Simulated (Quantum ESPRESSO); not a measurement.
**Angle-resolved view of monolayer T-MgBr2, strain -4 %**

Wanted: the bands by layer, the work function or ionisation potential, and valence spectra of monolayer T-MgBr2, strain -4 %.

Program: Quantum ESPRESSO 7.5. Level of theory: DFT, PBEsol, plane waves, ultrasoft GBRV pseudopotentials, scalar-relativistic. Results are calculated unless marked as measured.

### Step 1. The structure

The cell holds 3 atoms: 2 Br and 1 Mg. Its edges and angles: a = 3.658 Å, b = 3.658 Å, c = 18.130 Å, α = 90.0°, β = 90.0°, γ = 120.0°. It derives from MgBr2. How the cell was made: sheets cut from a layered crystal; 1 sheet; biaxial strain (%): -4. Regions: L1, 1 atom (1 Br); L2, 1 atom (1 Mg); L3, 1 atom (1 Br). Vacuum lies along c.

### Step 2. Self-consistent run

The self-consistent run comes first.

The input, scf.in:

```
&control
  calculation = 'scf'
  prefix = 'pes'
  outdir = './tmp'
  pseudo_dir = './pp'
  tprnfor = .true.
/
&system
  ibrav = 0
  nat = 3
  ntyp = 2
  ecutwfc = 40.0
  ecutrho = 200.0
  occupations = 'smearing'
  nbnd = 20
  smearing = 'fd'
  degauss = 0.00147
/
&electrons
  conv_thr = 1.8e-08
  mixing_beta = 0.3
  electron_maxstep = 120
  mixing_mode = 'local-TF'
/
ATOMIC_SPECIES
Br 79.9040 br_pbesol_v1.4.uspp.F.UPF
Mg 24.3050 mg_pbesol_v1.4.uspp.F.UPF
CELL_PARAMETERS angstrom
 3.657599840 0.000000000 0.000000000
 -1.828799920 3.167572900 0.000000000
 0.000000000 0.000000000 18.129998190
ATOMIC_POSITIONS crystal
Br 0.333333330 0.666666670 0.585877030
Mg 0.000000000 0.000000000 0.500000000
Br 0.666666670 0.333333330 0.414122970
K_POINTS automatic
12 12 1 0 0 0
```

Launch:

```
$ OMP_NUM_THREADS=1 mpirun -n 8 pw.x -nk 8 -in scf.in > scf.out
```

Log:

```text
Program PWSCF v.7.5 starts

     This program is part of the open-source Quantum ESPRESSO suite
     for quantum simulation of materials; please cite
         "P. Giannozzi et al., J. Phys.:Condens. Matter 21 395502 (2009);
         "P. Giannozzi et al., J. Phys.:Condens. Matter 29 465901 (2017);
         "P. Giannozzi et al., J. Chem. Phys. 152 154105 (2020);
          URL
     in publications or presentations arising from this work. More details at

     Parallel version (MPI & OpenMP), running on       8 processor cores
     Number of MPI processes:                 8
     Threads/MPI process:                     1

     MPI processes distributed on     1 nodes
     122881 MiB available memory on the printing compute node when the environment starts

     Current dimensions of program PWSCF are:
     Max number of different atomic species (ntypx) = 10
     Max number of k-points (npk) =  40000
     Max angular momentum in pseudopotentials (lmaxx) =  4
     Message from routine setup:
     using ibrav=0 with symmetry is DISCOURAGED, use correct ibrav instead

     K-points division:     npool     =       8
     Subspace diagonalization in iterative solution of the eigenvalue problem:
     a serial algorithm will be used

     G-vector sticks info
     --------------------
     sticks:   dense  smooth     PW     G-vecs:    dense   smooth      PW
     Sum         661     517    163                67703    48329    8037

     Using Slab Decomposition

     bravais-lattice index     =            0
     lattice parameter (alat)  =       6.9119  a.u.
     unit-cell volume          =    1417.4808 (a.u.)^3
     number of atoms/cell      =            3
     number of atomic types    =            2
     number of electrons       =        24.00
     number of Kohn-Sham states=           20
     kinetic-energy cutoff     =      40.0000  Ry
     charge density cutoff     =     200.0000  Ry
     scf convergence threshold =      1.8E-08
     mixing beta               =       0.3000
     number of iterations used =            8  local-TF  mixing
     Exchange-correlation= SLA  PW   PSX  PSC
                           (   1   4  10   8   0   0   0)

     celldm(1)=   6.911862  celldm(2)=   0.000000  celldm(3)=   0.000000
     celldm(4)=   0.000000  celldm(5)=   0.000000  celldm(6)=   0.000000

     crystal axes: (cart. coord. in units of alat)
               a(1) = (   1.000000   0.000000   0.000000 )
               a(2) = (  -0.500000   0.866025   0.000000 )
               a(3) = (   0.000000   0.000000   4.956802 )

     reciprocal axes: (cart. coord. in units 2 pi/alat)
               b(1) = (  1.000000  0.577351 -0.000000 )
               b(2) = (  0.000000  1.154701  0.000000 )
               b(3) = (  0.000000 -0.000000  0.201743 )

     PseudoPot. # 1 for Br read from file:
     ./pp/br_pbesol_v1.4.uspp.F.UPF
     Pseudo is Ultrasoft + core correction, Zval =  7.0
     Generated by new atomic code, or converted to UPF format
     Using radial grid of  879 points,  6 beta functions with:
                l(1) =   0
                l(2) =   0
                l(3) =   1
                l(4) =   1
                l(5) =   2
                l(6) =   2
     Q(r) pseudized with  8 coefficients,  rinner =    1.200   1.200   1.200
                                                       1.200   1.200

     PseudoPot. # 2 for Mg read from file:
     ./pp/mg_pbesol_v1.4.uspp.F.UPF
     Pseudo is Ultrasoft, Zval = 10.0
     Generated by new atomic code, or converted to UPF format
     Using radial grid of  821 points,  7 beta functions with:
                l(1) =   0
                l(2) =   0
                l(3) =   0
                l(4) =   1
                l(5) =   1
                l(6) =   2
                l(7) =   2
     Q(r) pseudized with  8 coefficients,  rinner =    1.200   1.200   1.200
                                                       1.200   1.200

     atomic species   valence    mass     pseudopotential
     Br                7.00    79.90400     Br( 1.00)
     Mg               10.00    24.30500     Mg( 1.00)

     12 Sym. Ops., with inversion, found

   Cartesian axes

     site n.     atom                  positions (alat units)
         1        Br     tau(   1) = (  -0.0000000   0.5773500   2.9040764  )
         2        Mg     tau(   2) = (   0.0000000   0.0000000   2.4784010  )
         3        Br     tau(   3) = (   0.5000000   0.2886750   2.0527256  )

     number of k points=    19  Fermi-Dirac smearing, width (Ry)=  0.0015
                       cart. coord. in units 2pi/alat
        k(    1) = (   0.0000000   0.0000000   0.0000000), wk =   0.0138889
        k(    2) = (   0.0000000   0.0962251   0.0000000), wk =   0.0833333
        k(    3) = (   0.0000000   0.1924502   0.0000000), wk =   0.0833333
        k(    4) = (   0.0000000   0.2886753   0.0000000), wk =   0.0833333
        k(    5) = (   0.0000000   0.3849004   0.0000000), wk =   0.0833333
        k(    6) = (   0.0000000   0.4811254   0.0000000), wk =   0.0833333
        k(    7) = (   0.0000000  -0.5773505   0.0000000), wk =   0.0416667
        k(    8) = (   0.0833333   0.1443376   0.0000000), wk =   0.0833333
        k(    9) = (   0.0833333   0.2405627   0.0000000), wk =   0.1666667
        k(   10) = (   0.0833333   0.3367878   0.0000000), wk =   0.1666667
        k(   11) = (   0.0833333   0.4330129   0.0000000), wk =   0.1666667
        k(   12) = (   0.0833333   0.5292380   0.0000000), wk =   0.1666667
        k(   13) = (   0.1666667   0.2886753   0.0000000), wk =   0.0833333
        k(   14) = (   0.1666667   0.3849004   0.0000000), wk =   0.1666667
        k(   15) = (   0.1666667   0.4811254   0.0000000), wk =   0.1666667
        k(   16) = (   0.1666667   0.5773505   0.0000000), wk =   0.0833333
        k(   17) = (   0.2500000   0.4330129   0.0000000), wk =   0.0833333
        k(   18) = (   0.2500000   0.5292380   0.0000000), wk =   0.1666667
        k(   19) = (   0.3333333   0.5773505   0.0000000), wk =   0.0277778

     Dense  grid:    67703 G-vectors     FFT dimensions: (  32,  32, 160)

     Smooth grid:    48329 G-vectors     FFT dimensions: (  27,  27, 144)

     Estimated max dynamical RAM per process >      85.52 MB

     Estimated total dynamical RAM >     568.43 MB

     Initial potential from superposition of free atoms

     starting charge      23.6997, renormalised to      24.0000

     negative rho (up, down):  4.149E-04 0.000E+00
     Starting wfcs are   13 randomized atomic wfcs +    7 random wfcs

     total cpu time spent up to now is        2.2 secs

     per-process dynamical memory:    52.3 Mb
[...]
total energy              =    -206.46742821 Ry
     estimated scf accuracy    <       0.00028723 Ry

     iteration #  6     ecut=    40.00 Ry     beta= 0.30
     Davidson diagonalization with overlap
     ethr =  1.20E-06,  avg # of iterations =  7.0

     negative rho (up, down):  2.487E-08 0.000E+00

     total cpu time spent up to now is        7.8 secs

     total energy              =    -206.46748061 Ry
     estimated scf accuracy    <       0.00007250 Ry

     iteration #  7     ecut=    40.00 Ry     beta= 0.30
     Davidson diagonalization with overlap
     ethr =  3.02E-07,  avg # of iterations =  4.5

     negative rho (up, down):  4.296E-07 0.000E+00

     total cpu time spent up to now is        8.6 secs

     total energy              =    -206.46752178 Ry
     estimated scf accuracy    <       0.00001885 Ry

     iteration #  8     ecut=    40.00 Ry     beta= 0.30
     Davidson diagonalization with overlap
     ethr =  7.85E-08,  avg # of iterations =  6.5

     negative rho (up, down):  1.505E-05 0.000E+00

     total cpu time spent up to now is        9.5 secs

     total energy              =    -206.46752934 Ry
     estimated scf accuracy    <       0.00001418 Ry

     iteration #  9     ecut=    40.00 Ry     beta= 0.30
     Davidson diagonalization with overlap
     ethr =  5.91E-08,  avg # of iterations =  6.5

     negative rho (up, down):  1.164E-04 0.000E+00

     total cpu time spent up to now is       10.3 secs

     total energy              =    -206.46753130 Ry
     estimated scf accuracy    <       0.00000408 Ry

     iteration # 10     ecut=    40.00 Ry     beta= 0.30
     Davidson diagonalization with overlap
     ethr =  1.70E-08,  avg # of iterations =  4.4

     negative rho (up, down):  1.500E-04 0.000E+00

     total cpu time spent up to now is       11.1 secs

     total energy              =    -206.46753282 Ry
     estimated scf accuracy    <       0.00000034 Ry

     iteration # 11     ecut=    40.00 Ry     beta= 0.30
     Davidson diagonalization with overlap
     ethr =  1.42E-09,  avg # of iterations =  5.0

     negative rho (up, down):  9.697E-05 0.000E+00

     total cpu time spent up to now is       11.9 secs

     total energy              =    -206.46753293 Ry
     estimated scf accuracy    <       0.00000026 Ry

     iteration # 12     ecut=    40.00 Ry     beta= 0.30
     Davidson diagonalization with overlap
     ethr =  1.10E-09,  avg # of iterations =  2.0

     negative rho (up, down):  8.029E-05 0.000E+00

     total cpu time spent up to now is       12.4 secs

     End of self-consistent calculation

          k = 0.0000 0.0000 0.0000 (  5979 PWs)   bands (ev):

   -77.2367 -44.1993 -44.1993 -44.1908 -17.4820 -16.9624  -6.8869  -4.4198
    -3.6613  -3.6613  -3.3581  -3.3581   1.5281   2.6925   3.4156   3.5019
     4.4625   5.5592   5.9178   5.9219

          k = 0.0000 0.0962 0.0000 (  5984 PWs)   bands (ev):

   -77.2367 -44.1997 -44.1994 -44.1907 -17.4398 -16.9344  -6.8402  -4.4492
    -3.9325  -3.7400  -3.6559  -3.3963   1.8184   3.0224   3.5267   3.5988
     4.5273   5.5149   5.6284   6.0688

          k = 0.0000 0.1925 0.0000 (  6018 PWs)   bands (ev):

   -77.2367 -44.2007 -44.1996 -44.1905 -17.3203 -16.8570  -6.7208  -4.8621
    -4.3369  -4.1962  -3.9330  -3.5087   2.4125   3.4864   3.7620   3.9619
     4.6193   5.1816   5.5831   6.0451

          k = 0.0000 0.2887 0.0000 (  6042 PWs)   bands (ev):

   -77.2366 -44.2021 -44.2000 -44.1903 -17.1443 -16.7508  -6.6208  -5.6368
    -4.9536  -4.2290  -4.1638  -3.6668   2.8587   3.2740   3.8789   4.3551
     4.8046   5.2321   5.7677   6.3130

          k = 0.0000 0.3849 0.0000 (  6062 PWs)   bands (ev):

   -77.2365 -44.2036 -44.2003 -44.1900 -16.9474 -16.6482  -6.7693  -6.2565
    -5.2442  -4.3693  -4.2536  -3.8223   2.5659   3.1644   3.7766   4.7166
     5.0306   5.6910   5.8827   6.4041

          k = 0.0000 0.4811 0.0000 (  6082 PWs)   bands (ev):

   -77.2365 -44.2046 -44.2006 -44.1899 -16.7787 -16.5849  -7.1094  -6.6141
    -5.1626  -4.5079  -4.3328  -3.9328   2.1765   3.1100   3.4999   4.8292
     5.6535   6.2884   6.2978   6.6631

          k = 0.0000-0.5774 0.0000 (  6074 PWs)   bands (ev):

   -77.2365 -44.2050 -44.2007 -44.1898 -16.7039 -16.5718  -7.2586  -6.7411
    -5.0622  -4.5565  -4.3962  -3.9726   2.0323   3.1169   3.3403   4.7769
     6.2543   6.5876   6.7103   7.0986

          k = 0.0833 0.1443 0.0000 (  6017 PWs)   bands (ev):

   -77.2367 -44.2004 -44.1996 -44.1906 -17.3590 -16.8816  -6.7565  -4.6517
    -4.2246  -4.1629  -3.7917  -3.5262   2.2614   3.4610   3.7228   3.8567
     4.5307   5.3806   5.4026   6.1815

          k = 0.0833 0.2406 0.0000 (  6032 PWs)   bands (ev):

[...]
4.7105   5.1671   5.5446   5.9760

          k = 0.0833 0.3368 0.0000 (  6072 PWs)   bands (ev):

[...]
4.9728   5.5125   5.7746   6.1350

          k = 0.0833 0.4330 0.0000 (  6060 PWs)   bands (ev):

[...]
5.3750   5.9091   6.1652   6.3429

          k = 0.0833 0.5292 0.0000 (  6076 PWs)   bands (ev):

[...]
5.7893   6.2815   6.8470   7.2264

          k = 0.1667 0.2887 0.0000 (  6049 PWs)   bands (ev):

[...]
5.0732   5.4001   5.5025   6.0769

          k = 0.1667 0.3849 0.0000 (  6069 PWs)   bands (ev):

[...]
5.4500   5.8620   6.0165   6.2040

          k = 0.1667 0.4811 0.0000 (  6086 PWs)   bands (ev):

[...]
5.7037   6.0499   6.6064   6.9096

          k = 0.1667 0.5774 0.0000 (  6087 PWs)   bands (ev):

   -77.2365 -44.2045 -44.2016 -44.1897 -16.6524 -16.5507  -7.0559  -6.5499
    -5.3514  -5.1257  -4.4498  -4.3184   2.5857   3.8404   4.1282   5.2689
     5.3862   6.9330   6.9717   7.2554

          k = 0.2500 0.4330 0.0000 (  6077 PWs)   bands (ev):

   -77.2365 -44.2039 -44.2018 -44.1898 -16.7263 -16.5549  -6.8072  -6.3026
    -5.6471  -5.0224  -4.7039  -4.2043   2.9865   3.8754   4.4252   5.6459
     5.9986   6.1499   6.5372   6.7380

          k = 0.2500 0.5292 0.0000 (  6068 PWs)   bands (ev):

   -77.2365 -44.2040 -44.2024 -44.1897 -16.6212 -16.5397  -6.8294  -6.3369
    -5.8618  -5.3628  -4.5833  -4.3210   2.8453   4.0709   4.3378   5.8282
     6.2063   6.6954   6.8879   7.3420

          k = 0.3333 0.5774 0.0000 (  6033 PWs)   bands (ev):

   -77.2364 -44.2033 -44.2033 -44.1897 -16.5584 -16.5584  -6.6643  -6.1849
    -6.1849  -5.6401  -4.4517  -4.4517   2.8878   4.2067   4.2067   6.5836
     6.7113   6.8272   6.8272   7.2564

     the Fermi energy is    -0.4248 ev

!    total energy              =    -206.46753293 Ry
     estimated scf accuracy    <       0.00000002 Ry
     smearing contrib. (-TS)   =       0.00000000 Ry
     internal energy E=F+TS    =    -206.46753293 Ry

     The total energy is F=E-TS. E is the sum of the following terms:
     one-electron contribution =    -671.19970638 Ry
     hartree contribution      =     334.07462170 Ry
     xc contribution           =     -56.12917843 Ry
     ewald contribution        =     186.78673019 Ry

     convergence has been achieved in  12 iterations

     negative rho (up, down):  8.029E-05 0.000E+00

     Forces acting on atoms (cartesian axes, Ry/au):

     atom    1 type  1   force =     0.00000000   -0.00000000    0.00138232
     atom    2 type  2   force =     0.00000000    0.00000000    0.00000000
     atom    3 type  1   force =     0.00000000    0.00000000   -0.00138232

     Total force =     0.001955     Total SCF correction =     0.000094

     XML data file, charge density, pseudopotentials, collected wavefunctions

     Called by init_run:

     Called by electrons:

     Called by c_bands:

     Called by *egterg:

     Called by h_psi:
                                        0.00s GPU  (     273 calls)

     General routines

     Parallel routines

=------------------------------------------------------------------------------=
   JOB DONE.
=------------------------------------------------------------------------------=
```

Wall time 13 s (8 MPI ranks of AMD EPYC 7B13 (Zen 3), shared host); 1.8 min of CPU time.

Numbers from this step:

```yaml
free_energy: -2809.1339 eV
fermi_energy: -0.4248 eV
gap_on_the_k_mesh: 4.886 eV
```

### Step 3. Planar potential and vacuum level

pp.x writes the bare plus Hartree potential and average.x takes its planar mean, whose flat part in the vacuum is the vacuum level.

The input, pp.in:

```
&inputpp
  prefix = 'pes'
  outdir = './tmp'
  filplot = 'v.dat'
  plot_num = 11
/
```

The input, average.in:

```
1
v.dat
1.0
400
3
3.779
```

Launch:

```
$ OMP_NUM_THREADS=1 pp.x -in pp.in > pp.out
$ OMP_NUM_THREADS=1 average.x < average.in > average.out
```

Log:

```text
[banner, memory and clock lines left out]
Program POST-PROC v.7.5 starts

          URL

     ./tmp/pes.save/

     IMPORTANT: XC functional enforced from input :
     Exchange-correlation= PBESOL
                           (   1   4  10   8   0   0   0)
     Any further DFT definition will be discarded
     Please, verify this is what you really want

     G-vector sticks info

     negative rho (up, down):  8.029E-05 0.000E+00

     Calling punch_plot, plot_num =  11
     Writing data to file  v.dat
     Message from routine chdens:
     namelist plot not found or invalid, exiting
```

Elapsed: 3.5 s, on 1 MPI rank.

This step gave:

- ionisation potential, upper face: 7.016 eV
- upper vacuum level less the lowest empty level (Kohn–Sham affinity): 2.130 eV
- ionisation potential, lower face: 7.016 eV

The planar mean, electrostatic potential oscillates, so the rows of the table below give means over windows of 0.91 Å about each position, cut where the curve ends. Its maxima inside the range that stand out by 2 % of the span (Å: eV): 7.48: 9.28, 8.39: -0.881, 9.74: -0.881, 10.65: 9.28. Its minima: 6.93: 0.787, 8.11: -1.85, 9.06: -5.92, 10.02: -1.85, 11.20: 0.787.

From the valence-band maximum. Planar mean, electrostatic potential against z; means over each step:

| z (Å) | planar mean, electrostatic potential (eV) |
| --- | --- |
| 0.46 | 7.02 |
| 1.36 | 7.02 |
| 2.27 | 7.02 |
| 3.18 | 7.02 |
| 4.09 | 7.02 |
| 5.00 | 7.00 |
| 5.91 | 6.62 |
| 6.82 | 3.36 |
| 7.73 | 4.36 |
| 8.64 | -3.04 |
| 9.55 | -2.72 |
| 10.46 | 4.94 |
| 11.37 | 3.36 |
| 12.28 | 6.70 |
| 13.19 | 7.00 |
| 14.10 | 7.02 |
| 15.01 | 7.02 |
| 15.92 | 7.02 |
| 16.83 | 7.02 |
| 17.74 | 7.02 |

[end of part 1 of 2]

[Logs are printed without paths, hosts, clocks, repeated set-up lines and the standing remarks that a program may print on its own settings, such as how far it seeks lower states.]

[Hosts, paths, dates, database ids (printed as entryN), source tags and the programs' standing remarks are cut or masked in the printed files.]

[Maps of the electrostatic potential energy from the unnamed code leave out the sawtooth potential of an applied field or a dipole correction, so their vacuum need not be flat; work functions include it.]
